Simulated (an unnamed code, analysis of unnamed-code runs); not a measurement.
# Charge state +1 of V_Cl (F centre) in LiCl (Fm-3m)

How does the lattice of LiCl (Fm-3m) respond to V_Cl (F centre) at charge +1, and which states lie at the filling edge? The model is a cell of 64 host atoms with 1 Cl taken out.

Main program and level: unnamed code; plane-wave PAW DFT, LDA; relaxation and single points of a defect supercell at fixed charge in a uniform background.

## (1) The starting structure

The cell holds 63 atoms: 32 Li and 31 Cl. Its edges and angles: a = 9.929 Å, b = 9.929 Å, c = 9.929 Å, α = 90.0°, β = 90.0°, γ = 90.0°. It derives from LiCl (space group Fm-3m). Nearest the centre at fractional (0.250, 0.500, 0.500): Li27 at 2.48 Å, Li56 at 2.48 Å, Li25 at 2.48 Å, Li19 at 2.48 Å, Li12 at 2.48 Å, Li28 at 2.48 Å, Cl31 at 3.51 Å, Cl21 at 3.51 Å. The cell carries charge +1.

The host's dielectric constants go in as inputs: 3.15 for the electrons alone, 9.36 with the ions, computed on the host (DFPT, PBEsol, on the LDA cell), and a cell off the functional's own equilibrium shifts the ionic part.

The cell's shortest repeat is 9.9 Å.

## (2) Relaxation, LDA

Random displacements of about 0.05 Å break the site symmetry at the start, so that the relaxation can reach a distorted minimum if there is one. Forces are taken at the zone centre alone. The cell holds 1 electron fewer than the neutral one, with a uniform background that keeps it neutral on the whole.

Contents of qp1.relax_smeared/input.yaml:

```yaml
crystal:
  lattice:
    - [9.92897872, 0.0, 0.0]
    - [0.0, 9.92897872, 0.0]
    - [0.0, 0.0, 9.92897872]
  atoms:
    - { symbol: Li, position: [0.0, 0.0, 0.0] }
    - { symbol: Li, position: [0.0, 0.25, 0.25] }
    - { symbol: Li, position: [0.25, 0.0, 0.25] }
    - { symbol: Li, position: [0.25, 0.25, 0.0] }
    - { symbol: Cl, position: [0.0, 0.0, 0.25] }
    - { symbol: Cl, position: [0.0, 0.25, 0.0] }
    - { symbol: Cl, position: [0.25, 0.0, 0.0] }
    - { symbol: Cl, position: [0.25, 0.25, 0.25] }
    - { symbol: Li, position: [0.0, 0.0, 0.5] }
    - { symbol: Li, position: [0.0, 0.25, 0.75] }
    - { symbol: Li, position: [0.25, 0.0, 0.75] }
    - { symbol: Li, position: [0.25, 0.25, 0.5] }
    - { symbol: Cl, position: [0.0, 0.0, 0.75] }
    - { symbol: Cl, position: [0.0, 0.25, 0.5] }
    - { symbol: Cl, position: [0.25, 0.0, 0.5] }
    - { symbol: Cl, position: [0.25, 0.25, 0.75] }
    - { symbol: Li, position: [0.0, 0.5, 0.0] }
    - { symbol: Li, position: [0.0, 0.75, 0.25] }
    - { symbol: Li, position: [0.25, 0.5, 0.25] }
    - { symbol: Li, position: [0.25, 0.75, 0.0] }
    - { symbol: Cl, position: [0.0, 0.5, 0.25] }
    - { symbol: Cl, position: [0.0, 0.75, 0.0] }
    - { symbol: Cl, position: [0.25, 0.5, 0.0] }
    - { symbol: Cl, position: [0.25, 0.75, 0.25] }
    - { symbol: Li, position: [0.0, 0.5, 0.5] }
    - { symbol: Li, position: [0.0, 0.75, 0.75] }
    - { symbol: Li, position: [0.25, 0.5, 0.75] }
    - { symbol: Li, position: [0.25, 0.75, 0.5] }
    - { symbol: Cl, position: [0.0, 0.5, 0.75] }
    - { symbol: Cl, position: [0.0, 0.75, 0.5] }
    - { symbol: Cl, position: [0.25, 0.75, 0.75] }
    - { symbol: Li, position: [0.5, 0.0, 0.0] }
    - { symbol: Li, position: [0.5, 0.25, 0.25] }
    - { symbol: Li, position: [0.75, 0.0, 0.25] }
    - { symbol: Li, position: [0.75, 0.25, 0.0] }
    - { symbol: Cl, position: [0.5, 0.0, 0.25] }
    - { symbol: Cl, position: [0.5, 0.25, 0.0] }
    - { symbol: Cl, position: [0.75, 0.0, 0.0] }
    - { symbol: Cl, position: [0.75, 0.25, 0.25] }
    - { symbol: Li, position: [0.5, 0.0, 0.5] }
    - { symbol: Li, position: [0.5, 0.25, 0.75] }
    - { symbol: Li, position: [0.75, 0.0, 0.75] }
    - { symbol: Li, position: [0.75, 0.25, 0.5] }
    - { symbol: Cl, position: [0.5, 0.0, 0.75] }
    - { symbol: Cl, position: [0.5, 0.25, 0.5] }
    - { symbol: Cl, position: [0.75, 0.0, 0.5] }
    - { symbol: Cl, position: [0.75, 0.25, 0.75] }
    - { symbol: Li, position: [0.5, 0.5, 0.0] }
    - { symbol: Li, position: [0.5, 0.75, 0.25] }
    - { symbol: Li, position: [0.75, 0.5, 0.25] }
    - { symbol: Li, position: [0.75, 0.75, 0.0] }
    - { symbol: Cl, position: [0.5, 0.5, 0.25] }
    - { symbol: Cl, position: [0.5, 0.75, 0.0] }
    - { symbol: Cl, position: [0.75, 0.5, 0.0] }
    - { symbol: Cl, position: [0.75, 0.75, 0.25] }
    - { symbol: Li, position: [0.5, 0.5, 0.5] }
    - { symbol: Li, position: [0.5, 0.75, 0.75] }
    - { symbol: Li, position: [0.75, 0.5, 0.75] }
    - { symbol: Li, position: [0.75, 0.75, 0.5] }
    - { symbol: Cl, position: [0.5, 0.5, 0.75] }
    - { symbol: Cl, position: [0.5, 0.75, 0.5] }
    - { symbol: Cl, position: [0.75, 0.5, 0.5] }
    - { symbol: Cl, position: [0.75, 0.75, 0.75] }
  host:
    repeats: [2, 2, 2]
    atoms:
      - { symbol: Li, position: [0.0, 0.0, 0.0] }
      - { symbol: Li, position: [0.0, 0.5, 0.5] }
      # ... 6 more atoms of the perfect host
total_charge: 1
basis:
  ecutwfc: 420
  xc_grid: 2
hamiltonian:
  xc: lda
kpoints:
  mp_grid: { grid: [1, 1, 1] }
scf:
  occupations: { method: fermi_dirac, width: 0.01 }
  max_iter: 60
output:
  forces: true
  charged_corrections:
    epsilon: 3.15
    static_epsilon: 9.36
    defect_position: [0.25, 0.5, 0.5]
relax:
  f_tol: 0.01
  max_steps: 80
  random_displacement: { amplitude: 0.05, seed: 7306 }
checkpoint:
  write: "../qp1.relax_smeared.run"
  compress: false
  write_wavefunctions: true
  write_every: 100000
```

Launch:

```bash
dft run input.yaml --threads 4 --pin off --max-ram 7536MiB --backend cpu --events-out ev --progress --plain --runs-dir out
```

Numbers of over 12 decimals in the logs are rounded to 6 here.

The program printed:

```text
[... repeated set-up lines and file paths are left out, and long positions are rounded to six places ...]
Engine: dft, aarch64-unknown-linux-gnu
Pseudopotentials: kind: paw
Pseudopotential: Li, paw, valence charge 3, recommended cutoff 420 eV (normal), Li.paw
Pseudopotential: Cl, paw, valence charge 7, recommended cutoff 420 eV (normal), Cl.paw
Functional definition: SPW92
  exchange = slater_x
  correlation = pw_c
Crystal: 63 atoms, lattice volume = 978.845 Å³
Basis set: ecut = 420 eV, 19213 PW (Γ), exchange–correlation on 144×144×144 points (8 copies of the dense FFT grid, shifted against one another)
Bands: 219, of which v1, the nominal top of the filled ones, is band 156 counted from 1 (155 counted from 0)
Symmetry: 1 space group operations
k-points: 1
Non-local potential: Li, projectors of the file, l = 0: 3, l = 1: 2, l = 2: 1
Non-local potential: Cl, projectors of the file, l = 0: 2, l = 1: 2, l = 2: 2
PAW form: soft (Blöchl's): semilocal exchange-correlation on the pseudo side does not see the compensation charge
PAW frozen core: Cl, regenerated for the run's functional, and the local potential with it (the file was generated under x = pbe(κ = 0.804, μ = 0.219515), c = pbe(β = 0.066725))
PAW one-centre angular grid: Li, 110 points (default); XC on 64 Gauss nodes
PAW one-centre angular grid: Cl, 110 points (default); XC on 64 Gauss nodes
Initial density: superposition of atomic densities (neutral atoms scaled as one to the charged cell's electrons: chi_scale 0, normalization atom), corrected by the library's trained network
Initial wavefunctions: pseudopotential atomic-orbital guess
Functional: x = slater, c = lda
SCF iter   1: F=—  HF=-38939.888365 eV  |F-HF|=—  |Δ(HF+E_count)|=         —  Δρ=5.87e-3  dr2=5.19e-1  ethr=1.77e-3  ⟨swp⟩=6.0  Hψ=889  notcnv=0  defer=52
preconditioner: auto → Resta (q_TF=auto, 2.255 Å⁻¹)  ε∞=3.0  [insulator: Δε(μ)=3.802 eV  Ē_g=13.148 eV  σ=0.010 eV  W_gap=1.00  n_scr=178 (ndim 8)  ℏωp=18.7 eV  f_vac=0.000  D(μ)=0.00/eV (n_scr^D=0)  ε∞_Penn≈3.0]
SCF iter   2: F=—  HF=-38939.669555 eV  |F-HF|=—  |Δ(HF+E_count)|=   2.19e-1  Δρ=3.19e-3  dr2=1.59e-1  ethr=1.66e-4  ⟨swp⟩=2.0  Hψ=261  notcnv=0  defer=54
SCF iter   3: F=—  HF=-38939.613102 eV  |F-HF|=—  |Δ(HF+E_count)|=   5.65e-2  Δρ=6.59e-4  dr2=1.23e-2  ethr=5.10e-5  ⟨swp⟩=3.0  Hψ=337  notcnv=0  defer=54
SCF iter   4: F=—  HF=-38939.614544 eV  |F-HF|=—  |Δ(HF+E_count)|=   1.44e-3  Δρ=1.77e-4  dr2=8.47e-4  ethr=3.94e-6  ⟨swp⟩=3.0  Hψ=268  notcnv=0  defer=54
SCF iter   5: F=—  HF=-38939.615760 eV  |F-HF|=—  |Δ(HF+E_count)|=   1.22e-3  Δρ=5.59e-5  dr2=4.95e-5  ethr=2.71e-7  ⟨swp⟩=2.0  Hψ=320  notcnv=0  defer=54
SCF iter   6: F=-38939.615790 eV  HF=-38939.615790 eV  |F-HF|=3.14e-7  |Δ(HF+E_count)|=   3.03e-5  Δρ=1.13e-5  dr2=2.15e-6  ethr=8.01e-10  ⟨swp⟩=3.0  Hψ=694  notcnv=0
SCF 1 converged in 6 iterations: F = -38939.615790 eV  dr2 = 2.15e-6
  greatest PAW one-centre occupation: 1.000 electrons in one spin orbital (limit 2), on the Li atom at site 0 (counted from 0), in its partial waves of l = 0
relax step   1: F+E_penalty+E_count = -38939.61578986 eV  Δ(F+E_penalty+E_count) = +0.000e0 eV  max|allowed force component| = 8.756e-1 eV/Å  Δτ_max = 0.0000 Å  (6 SCF iters, dr2 threshold 2.50e-6 eV, accepted)
[... the SCF cycles and remarks between the steps are left out from here to the last step ...]
relax step   2: F+E_penalty+E_count = -38940.54659220 eV  Δ(F+E_penalty+E_count) = -9.308e-1 eV  max|allowed force component| = 2.108e-1 eV/Å  Δτ_max = 0.1982 Å  (6 SCF iters, dr2 threshold 4.79e-5 eV, accepted)
relax step   3: F+E_penalty+E_count = -38940.66151381 eV  Δ(F+E_penalty+E_count) = -1.149e-1 eV  max|allowed force component| = 7.473e-3 eV/Å  Δτ_max = 0.0662 Å  (5 SCF iters, dr2 threshold 2.78e-6 eV, accepted)
iter 1 solved again at ethr=7.54e-10 eV; its pass at ethr=3.10e-3 eV (dr2=2.35e-6 eV) is discarded
SCF iter   1: F=—  HF=-38940.661513 eV  |F-HF|=—  |Δ(HF+E_count)|=         —  Δρ=1.43e-5  dr2=2.35e-6  ethr=7.54e-10  ⟨swp⟩=1.0  Hψ=608  notcnv=0  defer=57
SCF iter   2: F=—  HF=-38940.661514 eV  |F-HF|=—  |Δ(HF+E_count)|=   5.33e-7  Δρ=7.26e-6  dr2=6.76e-7  ethr=7.54e-10  ⟨swp⟩=2.0  Hψ=235  notcnv=0  defer=57
SCF iter   3: F=-38940.661514 eV  HF=-38940.661514 eV  |F-HF|=1.03e-7  |Δ(HF+E_count)|=   6.34e-7  Δρ=1.93e-6  dr2=8.63e-8  ethr=3.21e-11  ⟨swp⟩=2.0  Hψ=592  notcnv=0
SCF 4 converged in 3 iterations: F = -38940.661514 eV  dr2 = 8.63e-8
relax step   4: F+E_penalty+E_count = -38940.66151440 eV  Δ(F+E_penalty+E_count) = -5.874e-7 eV  max|allowed force component| = 7.493e-3 eV/Å  Δτ_max = 0.0000 Å  (3 SCF iters, accepted)
NSCF: frozen V_eff on 1 k-points
the band table was solved once a step of the walk had ended and its energy, with any forces and stress, was formed, with the checks that follow a solve (1138 applications of the Hamiltonian). They found nothing against the state; [...]
SCF converged after 3 iterations
Free energy (F): -38940.661514 eV
Harris-Foulkes:  -38940.661514 eV  (|F-HF|=1.03e-7)
Internal energy: -38940.661514 eV  (E = F + TS)
E sigma→0 (E₀):  -38940.661514 eV
Fermi energy:    4.692428 eV
--- Per-component energies (eV) ---
  E_band       = -3102.987574
  E_kinetic    = 5731.538702
  E_local      = -10048.162228  (includes V_loc(G=0)·N_el)
  E_nonlocal   = -117.669369
  E_hartree    = 2942.176662
  E_xc         = -3645.486256
  E_vxc        = -4237.503175  (∫ρ·V_xc dr)
  E_paw        = -19978.835280  (= ΣΔE_a)
  E_vpaw       = -315.553698  (= ΣTr[D̂ρ^β])
  E_aug_tail   = 0.003586  (compensation charges beyond the density's cutoff)
  E_ewald      = -13830.132575
  E_core_change = 5.905244  (= ΣΔE_core)
  E_smearing   = -0.000000  (= −TS)
  E_closure    = -0.000000  (closes the sum)
  E_deformation_potential = 12.326512  (in the stress; not in F)
  Σ components = -38940.661514   (vs F -38940.661514, Δ=0.00e0)
--- Forces (eV/Å), atoms counted from 1 ---
  atom   1  Li     0.00041049     0.00090898    -0.00264573
  atom   2  Li     0.00483701     0.00066243     0.00081842
  [... 9 atoms left out ...]
  atom  12  Li     0.00241678     0.00291901     0.00186619
  [... 6 atoms left out ...]
  atom  19  Li     0.00214009     0.00128130     0.00354455
  [... 1 atom left out ...]
  atom  21  Cl    -0.00641987     0.00147282    -0.00070232
  [... 2 atoms left out ...]
  atom  24  Cl    -0.00172542     0.00001463    -0.00134320
  atom  25  Li     0.00590805     0.00129539     0.00032684
  [... 1 atom left out ...]
  atom  27  Li     0.00194311    -0.00138915    -0.00469346
  atom  28  Li     0.00145528    -0.00672972     0.00090587
  [... 2 atoms left out ...]
  atom  31  Cl    -0.00144641     0.00341802     0.00130889
  [... 24 atoms left out ...]
  atom  56  Li    -0.00254169     0.00270937    -0.00359343
  [... 3 atoms left out ...]
  atom  60  Cl     0.00396443     0.00188497     0.00336897
  [... 3 atoms left out ...]
  max |Σ_I F_I| component: 2.91e-5 eV/Å
--- Charged-cell corrections in eV (Makov–Payne, q = +1.000 e, ε = 9.360) ---
  F (periodic)     = -38940.661514  (uncorrected; the corrections below are reported, never added to it)
  E_corr1          = +0.219809  (monopole, q²α_M/2εL)
  F Makov-Payne    = -38940.441705  (F + E_corr1; no measured alignment; for a localised charge, not one spread in a band: unchecked)
  no potential alignment in this run, which stands beside a crystal: run the host's input off dft write-host-input, and read the two finished runs by dft place-levels (neither reads a slab, a wire or a sheet, whose cell leaves a vacuum)
--- Band table (eV) ---
  k-point 0: bands = ["-40.1895", "-40.1889", "-40.1887", "-40.1886", [... 211 left out ...] "12.1978", "12.1987", "12.1997", "12.2199"]
--- Relaxed structure (4 steps of the walk, 4 accepted, 0 SCFs on fresh bases) ---
  F+E_penalty+E_count = -38940.66151440 eV   max|allowed force component| = 7.493e-3 eV/Å
  atoms:
    - { symbol: Li, position: [-0.001875, 0.000442, 0.000143] }
    - { symbol: Li, position: [-0.001587, 0.249845, 0.249260] }
    [... 9 atoms left out ...]
    - { symbol: Li, position: [0.249124, 0.229451, 0.499722] }
    [... 6 atoms left out ...]
    - { symbol: Li, position: [0.249196, 0.500317, 0.228851] }
    [... 1 atom left out ...]
    - { symbol: Cl, position: [0.004756, 0.500452, 0.255188] }
    [... 2 atoms left out ...]
    - { symbol: Cl, position: [0.249358, 0.745163, 0.255116] }
    - { symbol: Li, position: [-0.021868, 0.500355, 0.499806] }
    [... 1 atom left out ...]
    - { symbol: Li, position: [0.249102, 0.500550, 0.771005] }
    - { symbol: Li, position: [0.249185, 0.771628, 0.499789] }
    [... 2 atoms left out ...]
    - { symbol: Cl, position: [0.249293, 0.745040, 0.744491] }
    [... 24 atoms left out ...]
    - { symbol: Li, position: [0.520293, 0.500153, 0.500155] }
    [... 3 atoms left out ...]
    - { symbol: Cl, position: [0.493818, 0.500300, 0.744471] }
    [... 3 atoms left out ...]
```

Run time: 18 s. Hardware: 4 threads of Arm Neoverse V1, shared host; peak memory 0.91 GiB.

The steps of the relaxation:

```csv
step,energy less that of the first step (eV),largest force component (eV/Å)
1,0.0000,0.8756
2,-0.9308,0.2108
3,-1.0457,0.0075
4,-1.0457,0.0075
```

The atoms that moved most (Å, from the sites as typed, ahead of the random displacement, the mean shift of all atoms taken out):

```csv
atom,dx,dy,dz,length
Li28,-0.001,0.211,0.000,0.211
Li27,-0.002,0.001,0.210,0.210
Li25,-0.210,-0.001,0.000,0.210
Li56,0.209,-0.003,0.003,0.209
Li19,-0.001,-0.001,-0.208,0.208
Li12,-0.002,-0.208,-0.001,0.208
Cl8,0.001,0.054,0.055,0.077
Cl61,-0.054,-0.054,-0.001,0.077
```

The largest force component ends at 0.0075 eV/Å, within the tolerance of 0.01 eV/Å. The energy fell by 1.05 eV, counted from the randomly displaced start.

The atoms nearest to the centre after the run:

```csv
atom,distance (Å)
Li56,2.684
Li12,2.686
Li27,2.691
Li19,2.692
Li28,2.697
Li25,2.699
Cl60,3.428
Cl45,3.429
Cl8,3.432
Cl61,3.432
Cl16,3.432
Cl52,3.433
Cl14,3.437
Cl31,3.437
Cl24,3.441
Cl21,3.441
```

(Part 1 of 2 ends here.)

[Logs are printed without paths, hosts, clocks, repeated set-up lines and the standing remarks that a program may print on its own settings, such as how far it seeks lower states.]

[Hosts, paths, dates, database ids (printed as entryN), source tags and the programs' standing remarks are cut or masked in the printed files.]

[A defect's name tells the site on which it was built; relaxed atoms can leave that site.]

[For some hosts the program warned that the k-mesh of the response run may be too coarse for force constants and the static dielectric constant; such warnings are not shown here.]
